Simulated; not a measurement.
# V_Mg in MgSc2S4 (Fd-3m), charge −1

One charge state (−1) of a vacancy in MgSc2S4 (Fd-3m), run in a cell of 56 host atoms with 1 Mg taken out.

Method: plane-wave PAW DFT, PBEsol and LDA; relaxation and single points of a defect supercell at fixed charge in a uniform background.

This is a report of a sequence of runs, with most program output left out.

### Step 1. Set-up

The cell holds 55 atoms: 7 Mg, 16 Sc and 32 S. Its edges and angles: a = 10.581 Å, b = 10.581 Å, c = 10.581 Å, α = 90.0°, β = 90.0°, γ = 90.0°. It derives from MgSc2S4 (space group Fd-3m). Nearest the centre at fractional (0.250, 0.750, 0.750): S25 at 2.44 Å, S41 at 2.44 Å, S37 at 2.44 Å, S53 at 2.44 Å, Sc20 at 4.39 Å, Sc11 at 4.39 Å, Sc17 at 4.39 Å, Sc12 at 4.39 Å. The cell carries charge −1.

Screening for the image-charge correction: ε∞ = 6.61, ε0 = 15.67, from a response run on this crystal (DFPT, PBEsol) at that run's own cell.

The cell's shortest repeat is 10.6 Å.

Spin is on, and the cell's moment is fixed at 1 μB.

### Step 2. Relaxing the atoms, PBEsol

Random displacements of about 0.05 Å break the site symmetry at the start, so that the relaxation can reach a distorted minimum if there is one. Forces are taken at one point at (¼, ¼, ¼). The cell holds 1 electron more than the neutral one, with a uniform background that keeps it neutral on the whole. The electron count is odd, so at least one spin is unpaired; this run locks the moment at 1 μB.

qm1_M1.relax/input.yaml

```yaml
crystal:
  lattice:
    - [10.58071308, 0.0, 0.0]
    - [0.0, 10.58071308, 0.0]
    - [0.0, 0.0, 10.58071308]
  atoms:
    - { symbol: Mg, position: [0.0, 0.0, 0.0] }
    - { symbol: Mg, position: [0.0, 0.5, 0.5] }
    - { symbol: Mg, position: [0.5, 0.0, 0.5] }
    - { symbol: Mg, position: [0.5, 0.5, 0.0] }
    - { symbol: Mg, position: [0.25, 0.25, 0.25] }
    - { symbol: Mg, position: [0.75, 0.25, 0.75] }
    - { symbol: Mg, position: [0.75, 0.75, 0.25] }
    - { symbol: Sc, position: [0.125, 0.125, 0.625] }
    - { symbol: Sc, position: [0.125, 0.625, 0.125] }
    - { symbol: Sc, position: [0.625, 0.125, 0.125] }
    - { symbol: Sc, position: [0.625, 0.625, 0.625] }
    - { symbol: Sc, position: [0.375, 0.375, 0.625] }
    - { symbol: Sc, position: [0.375, 0.875, 0.125] }
    - { symbol: Sc, position: [0.875, 0.375, 0.125] }
    - { symbol: Sc, position: [0.875, 0.875, 0.625] }
    - { symbol: Sc, position: [0.375, 0.125, 0.875] }
    - { symbol: Sc, position: [0.375, 0.625, 0.375] }
    - { symbol: Sc, position: [0.875, 0.125, 0.375] }
    - { symbol: Sc, position: [0.875, 0.625, 0.875] }
    - { symbol: Sc, position: [0.125, 0.375, 0.875] }
    - { symbol: Sc, position: [0.125, 0.875, 0.375] }
    - { symbol: Sc, position: [0.625, 0.375, 0.375] }
    - { symbol: Sc, position: [0.625, 0.875, 0.875] }
    - { symbol: S, position: [0.38308278, 0.11691722, 0.11691722] }
    - { symbol: S, position: [0.38308278, 0.61691722, 0.61691722] }
    - { symbol: S, position: [0.88308278, 0.11691722, 0.61691722] }
    - { symbol: S, position: [0.88308278, 0.61691722, 0.11691722] }
    - { symbol: S, position: [0.36691722, 0.36691722, 0.86691722] }
    - { symbol: S, position: [0.36691722, 0.86691722, 0.36691722] }
    - { symbol: S, position: [0.86691722, 0.36691722, 0.36691722] }
    - { symbol: S, position: [0.86691722, 0.86691722, 0.86691722] }
    - { symbol: S, position: [0.36691722, 0.13308278, 0.63308278] }
    - { symbol: S, position: [0.36691722, 0.63308278, 0.13308278] }
    - { symbol: S, position: [0.86691722, 0.13308278, 0.13308278] }
    - { symbol: S, position: [0.86691722, 0.63308278, 0.63308278] }
    - { symbol: S, position: [0.11691722, 0.11691722, 0.38308278] }
    - { symbol: S, position: [0.11691722, 0.61691722, 0.88308278] }
    - { symbol: S, position: [0.61691722, 0.11691722, 0.88308278] }
    - { symbol: S, position: [0.61691722, 0.61691722, 0.38308278] }
    - { symbol: S, position: [0.38308278, 0.38308278, 0.38308278] }
    - { symbol: S, position: [0.38308278, 0.88308278, 0.88308278] }
    - { symbol: S, position: [0.88308278, 0.38308278, 0.88308278] }
    - { symbol: S, position: [0.88308278, 0.88308278, 0.38308278] }
    - { symbol: S, position: [0.13308278, 0.36691722, 0.63308278] }
    - { symbol: S, position: [0.13308278, 0.86691722, 0.13308278] }
    - { symbol: S, position: [0.63308278, 0.36691722, 0.13308278] }
    - { symbol: S, position: [0.63308278, 0.86691722, 0.63308278] }
    - { symbol: S, position: [0.13308278, 0.13308278, 0.86691722] }
    - { symbol: S, position: [0.13308278, 0.63308278, 0.36691722] }
    - { symbol: S, position: [0.63308278, 0.13308278, 0.36691722] }
    - { symbol: S, position: [0.63308278, 0.63308278, 0.86691722] }
    - { symbol: S, position: [0.11691722, 0.38308278, 0.11691722] }
    - { symbol: S, position: [0.11691722, 0.88308278, 0.61691722] }
    - { symbol: S, position: [0.61691722, 0.38308278, 0.61691722] }
    - { symbol: S, position: [0.61691722, 0.88308278, 0.11691722] }
  host:
    repeats: [1, 1, 1]
    atoms:
      - { symbol: Mg, position: [0.0, 0.0, 0.0] }
      - { symbol: Mg, position: [0.0, 0.5, 0.5] }
      # ... 54 more atoms of the perfect host
total_charge: -1
basis:
  ecutwfc: 420
  xc_grid: 2
hamiltonian:
  xc: pbesol
kpoints:
  mp_grid: { grid: [1, 1, 1], shift: [0.25, 0.25, 0.25] }
magnetization:
  spin_polarized: true
  initial_magnetization: 1
  spin_locking: { lock_magnetization: hard }
scf:
  occupations: { method: fixed }
  max_iter: 80
output:
  forces: true
  charged_corrections:
    epsilon: 6.61
    static_epsilon: 15.67
    defect_position: [0.25, 0.75, 0.75]
relax:
  f_tol: 0.02
  max_steps: 80
  random_displacement: { amplitude: 0.05, seed: 8256 }
checkpoint:
  write: "../qm1_M1.relax.run"
  compress: false
  write_wavefunctions: true
  write_every: 100000
```

On the command line:

```sh
$ dft run input.yaml --threads 4 --pin off --max-ram 14131MiB --backend cpu --events-out ev --progress --plain --runs-dir out
```

It took 3.1 min on 4 threads of Arm Neoverse V2, shared host; peak memory 3.4 GiB.

Step by step:

| step | energy less that of the first step (eV) | largest force component (eV/Å) |
| --- | --- | --- |
| 1 | 0.0000 | 1.0001 |
| 2 | -0.5535 | 0.3082 |
| 3 | -0.6821 | 0.0769 |
| 4 | -0.6851 | 0.0263 |
| 5 | -0.6854 | 0.0215 |
| 6 | -0.6859 | 0.0022 |

The atoms that moved most (Å, from the sites as typed, ahead of the random displacement, the mean shift of all atoms taken out):

| atom | dx | dy | dz | length |
| --- | --- | --- | --- | --- |
| Sc16 | -0.009 | -0.076 | -0.003 | 0.077 |
| Sc19 | 0.075 | 0.011 | -0.006 | 0.076 |
| Sc23 | -0.074 | -0.011 | -0.002 | 0.075 |
| Sc20 | 0.009 | 0.074 | -0.005 | 0.075 |
| Sc13 | -0.006 | -0.009 | -0.071 | 0.072 |
| Sc9 | 0.007 | 0.005 | -0.067 | 0.067 |
| Sc17 | -0.005 | 0.009 | 0.063 | 0.064 |
| Sc12 | -0.006 | 0.063 | 0.007 | 0.063 |

The largest force component ends at 0.0022 eV/Å, within the tolerance of 0.02 eV/Å. The energy fell by 0.69 eV, counted from the randomly displaced start.

Neighbours of the ideal centre at the end:

| atom | distance (Å) |
| --- | --- |
| S41 | 2.424 |
| S37 | 2.426 |
| S25 | 2.451 |
| S53 | 2.454 |
| Sc16 | 4.308 |
| Sc13 | 4.310 |
| Sc19 | 4.312 |
| Sc23 | 4.313 |
| Sc20 | 4.316 |
| Sc9 | 4.317 |
| Sc8 | 4.331 |
| Sc12 | 4.332 |
| Sc15 | 4.332 |
| Sc17 | 4.333 |
| Sc11 | 4.333 |
| Sc21 | 4.336 |

### Step 3. Levels and charges at this geometry

Defect states can disperse in a cell of this size, so the energy is taken again at a 2×2×2 shifted mesh, on the relaxed structure. This run also reports how far each state near the gap is spread, and the spin density at the nuclei.

The sampling is now a 2×2×2 shifted mesh.

qm1_M1.point/input.yaml

```yaml
crystal:
  checkpoint: "../qm1_M1.relax.run"
  host: checkpoint
total_charge: -1
basis:
  ecutwfc: 420
  xc_grid: 2
hamiltonian:
  xc: pbesol
kpoints:
  mp_grid: { grid: [2, 2, 2], shift: [0.5, 0.5, 0.5] }
magnetization:
  spin_polarized: true
  initial_magnetization: 1
  spin_locking: { lock_magnetization: hard }
scf:
  occupations: { method: fermi_dirac, width: 0.01 }
  max_iter: 80
output:
  forces: true
  eigenvalues: true
  charged_corrections:
    epsilon: 6.61
    static_epsilon: 15.67
    defect_position: [0.25, 0.75, 0.75]
  eigenstates: { localisation: true }
  populations: true
  efg: {}
checkpoint:
  read: "../qm1_M1.relax.run"
  write: "../qm1_M1.point.run"
  compress: false
  write_wavefunctions: false
  write_every: 100000
```

Wall time 3.4 min (4 threads); peak memory 6.1 GiB; 13 min of CPU time.

Under PBEsol at a 2×2×2 shifted mesh the largest force component on this structure is 0.06 eV/Å.

From eigenstates.tsv, first k-point; energies on the run's zero. The participation number counts the atoms that a state is spread over, of 55; bands count from 0.

| spin | band | energy (eV) | occupation | participation | largest share on | share |
| --- | --- | --- | --- | --- | --- | --- |
| down | 214 | 5.194 | 1.00 | 8.2 | S41 | 0.32 |
| down | 215 | 5.285 | 1.00 | 33.2 | S28 | 0.05 |
| down | 216 | 5.408 | 1.00 | 26.0 | S37 | 0.08 |
| down | 217 | 5.415 | 1.00 | 25.3 | S53 | 0.09 |
| down | 218 | 5.649 | 0.59 | 34.9 | S37 | 0.06 |
| down | 219 | 5.660 | 0.33 | 33.8 | S53 | 0.07 |
| down | 220 | 7.627 | 0.00 | 26.7 | Sc10 | 0.08 |
| down | 221 | 7.700 | 0.00 | 26.7 | Sc18 | 0.08 |
| down | 222 | 7.701 | 0.00 | 26.7 | Sc14 | 0.08 |
| down | 223 | 7.932 | 0.00 | 30.6 | Sc17 | 0.05 |
| down | 224 | 7.934 | 0.00 | 28.5 | Sc16 | 0.07 |
| up | 214 | 5.162 | 1.00 | 8.4 | S41 | 0.31 |
| up | 215 | 5.259 | 1.00 | 33.1 | S42 | 0.05 |
| up | 216 | 5.377 | 1.00 | 26.4 | S37 | 0.08 |
| up | 217 | 5.380 | 1.00 | 25.8 | S53 | 0.08 |
| up | 218 | 5.620 | 1.00 | 35.3 | S37 | 0.06 |
| up | 219 | 5.625 | 1.00 | 34.6 | S53 | 0.06 |
| up | 220 | 7.623 | 0.00 | 26.9 | Sc10 | 0.08 |
| up | 221 | 7.696 | 0.00 | 26.7 | Sc18 | 0.08 |
| up | 222 | 7.698 | 0.00 | 26.7 | Sc14 | 0.08 |
| up | 223 | 7.928 | 0.00 | 30.6 | Sc21 | 0.05 |
| up | 224 | 7.930 | 0.00 | 28.5 | Sc16 | 0.07 |

Löwdin populations of the atoms near the centre, and their excess over far atoms of the same element, which can also hold differences between inequivalent host sites (the log counts sites from 0):

| atom | distance from the centre (Å) | electrons | excess |
| --- | --- | --- | --- |
| S41 | 2.42 | 6.465 | -0.238 |
| S37 | 2.43 | 6.467 | -0.236 |
| S25 | 2.45 | 6.466 | -0.236 |
| S53 | 2.45 | 6.466 | -0.236 |
| Sc16 | 4.31 | 10.203 | 0.013 |
| Sc13 | 4.31 | 10.203 | 0.013 |
| Sc19 | 4.31 | 10.202 | 0.012 |
| Sc23 | 4.31 | 10.203 | 0.013 |

The largest moments in the atoms' spheres: S53 0.05, S25 0.04, S37 0.04, S41 0.04, S26 0.02, S36 0.02 μB.

Isotropic hyperfine couplings from the contact spin densities (Fermi contact term with core polarisation, no dipolar part), the largest:

| atom | isotope | distance from the centre (Å) | contact spin density (e/Å³) | A (MHz) |
| --- | --- | --- | --- | --- |
| Sc21 | 45Sc | 4.34 | -0.0164 | -2.6 |
| Sc17 | 45Sc | 4.33 | -0.0162 | -2.6 |
| Sc8 | 45Sc | 4.33 | -0.0161 | -2.6 |
| Sc15 | 45Sc | 4.33 | -0.0159 | -2.6 |
| Sc11 | 45Sc | 4.33 | -0.0155 | -2.5 |
| Sc12 | 45Sc | 4.33 | -0.0155 | -2.5 |
| Sc19 | 45Sc | 4.31 | -0.0155 | -2.5 |
| Sc16 | 45Sc | 4.31 | -0.0154 | -2.5 |
| Sc20 | 45Sc | 4.32 | -0.0153 | -2.5 |
| Sc23 | 45Sc | 4.31 | -0.0151 | -2.4 |

### Step 4. Levels and charges at this geometry, LDA

LDA on the same structure is run to see how far the result rests on the functional, though not on the errors that semilocal functionals share; the sampling changes too, to one point at (¼, ¼, ¼), so differences hold both changes. This run also reports how far each state near the gap is spread, and the spin density at the nuclei.

The sampling is now one point at (¼, ¼, ¼).

qm1_M1.lda/input.yaml, as its differences from qm1_M1.point/input.yaml of step 3:

```diff
@@ -8,5 +8,5 @@
 hamiltonian:
-  xc: pbesol
+  xc: lda
 kpoints:
-  mp_grid: { grid: [2, 2, 2], shift: [0.5, 0.5, 0.5] }
+  mp_grid: { grid: [1, 1, 1], shift: [0.25, 0.25, 0.25] }
 magnetization:
@@ -29,4 +29,3 @@
 checkpoint:
-  read: "../qm1_M1.relax.run"
-  write: "../qm1_M1.point.run"
+  write: "../qm1_M1.lda.run"
   compress: false
```

The job ended after 74 s (4 threads; peak memory 3.2 GiB; 4.8 min of CPU time).

Under LDA at one point at (¼, ¼, ¼) the largest force component on this structure is 0.13 eV/Å, so it isn't at rest in these settings.

The largest moments in the atoms' spheres: S53 0.05, S25 0.04, S37 0.04, S41 0.03, S43 0.03, S29 0.03 μB.

Isotropic hyperfine couplings from the contact spin densities (Fermi contact term with core polarisation, no dipolar part), the largest:

| atom | isotope | distance from the centre (Å) | contact spin density (e/Å³) | A (MHz) |
| --- | --- | --- | --- | --- |
| Sc21 | 45Sc | 4.34 | -0.0171 | -2.8 |
| Sc17 | 45Sc | 4.33 | -0.0170 | -2.7 |
| Sc15 | 45Sc | 4.33 | -0.0165 | -2.7 |
| Sc19 | 45Sc | 4.31 | -0.0162 | -2.6 |
| Sc12 | 45Sc | 4.33 | -0.0160 | -2.6 |

From the caveats of place-levels on the PBEsol run of this state at a 2×2×2 shifted mesh, each cut to its opening words:

- charge −1 (1 μB): it parts from the run at its places by a charge that spreads by about 4.2 Å along one vector (1.8 Å or more is wide), by its potential at epsilon 6.61, taken [...]
- charge −1 (1 μB): its displacements don't fall off away from the defect: farther atoms stand 0.011 Å off the host's places

### Step 5. What came out

```yaml
charge: −1
total_moment: 1.00 μB, locked in the input
energy_gained_in_the_first_finished_relaxation_of_this_state_as_set_up: 0.69 eV, from the randomly displaced start
largest_displacement_from_the_ideal_sites_pbesol: 0.08 Å
atoms_nearest_to_the_centre_pbesol: S 2.42, S 2.43, S 2.45, S 2.45, Sc 4.31, Sc 4.31, Sc 4.31, Sc 4.31, Sc 4.32, Sc 4.32, Sc 4.33, Sc 4.33, Sc 4.33, Sc 4.33 Å
states_at_the_filling_edge_pbesol_2x2x2_shifted_mesh: filled in part
largest_moment_in_an_atom_s_sphere_pbesol_2x2x2_shifted_mesh: 0.05 μB on S53; 1 other comes within a tenth of that
states_at_the_filling_edge_lda_one_point_at: filled in part
largest_moment_in_an_atom_s_sphere_lda_one_point_at: 0.05 μB on S53; 1 other comes within a tenth of that
```

At charge −1 the cell relaxes by 0.69 eV from its start (a figure that depends in part on that start) in its first finished relaxation; after the last one (PBEsol) atoms stand up to 0.08 Å from the ideal sites. place-levels (PBEsol) holds charge −1 at 1 μB, and puts (0/−1) at 0.09 eV and (−1/−2) at 0.21 eV above the valence top, with a gap of 1.46 eV. The energy fell by 0.686 eV from the randomly displaced start; against the sites as typed, Sc16 ends farthest off, by 0.08 Å, once the mean shift is taken out. Against a neutral run at the same places, place-levels reads the difference in charge as wide (4.18 Å where it is widest against the cell, wide from 1.83 Å); the carrier so read can be that of either run. Under PBEsol at a 2×2×2 shifted mesh, some levels at the filling edge are filled in part, under a smearing of 0.01 eV. Under PBEsol the spin or a carrier reads as spread out; as far as it is, those hyperfine couplings shrink as the cell grows and aren't those of a centre alone. Under LDA at one point at (¼, ¼, ¼), some levels at the filling edge are filled in part, under a smearing of 0.01 eV. Under LDA the spin or a carrier reads as spread out; as far as it is, those hyperfine couplings shrink as the cell grows and aren't those of a centre alone. Keep in mind (PBEsol results): PBEsol makes the gap too small and tends to spread out bound carriers.

[Logs are printed without paths, hosts, clocks, repeated set-up lines and the standing remarks that a program may print on its own settings, such as how far it seeks lower states.]

[Hosts, paths, dates, database ids (printed as entryN), source tags and the programs' standing remarks are cut or masked in the printed files.]

[A defect's name tells the site on which it was built; relaxed atoms can leave that site.]

[For some hosts the program warned that the k-mesh of the response run may be too coarse for force constants and the static dielectric constant; such warnings are not shown here.]
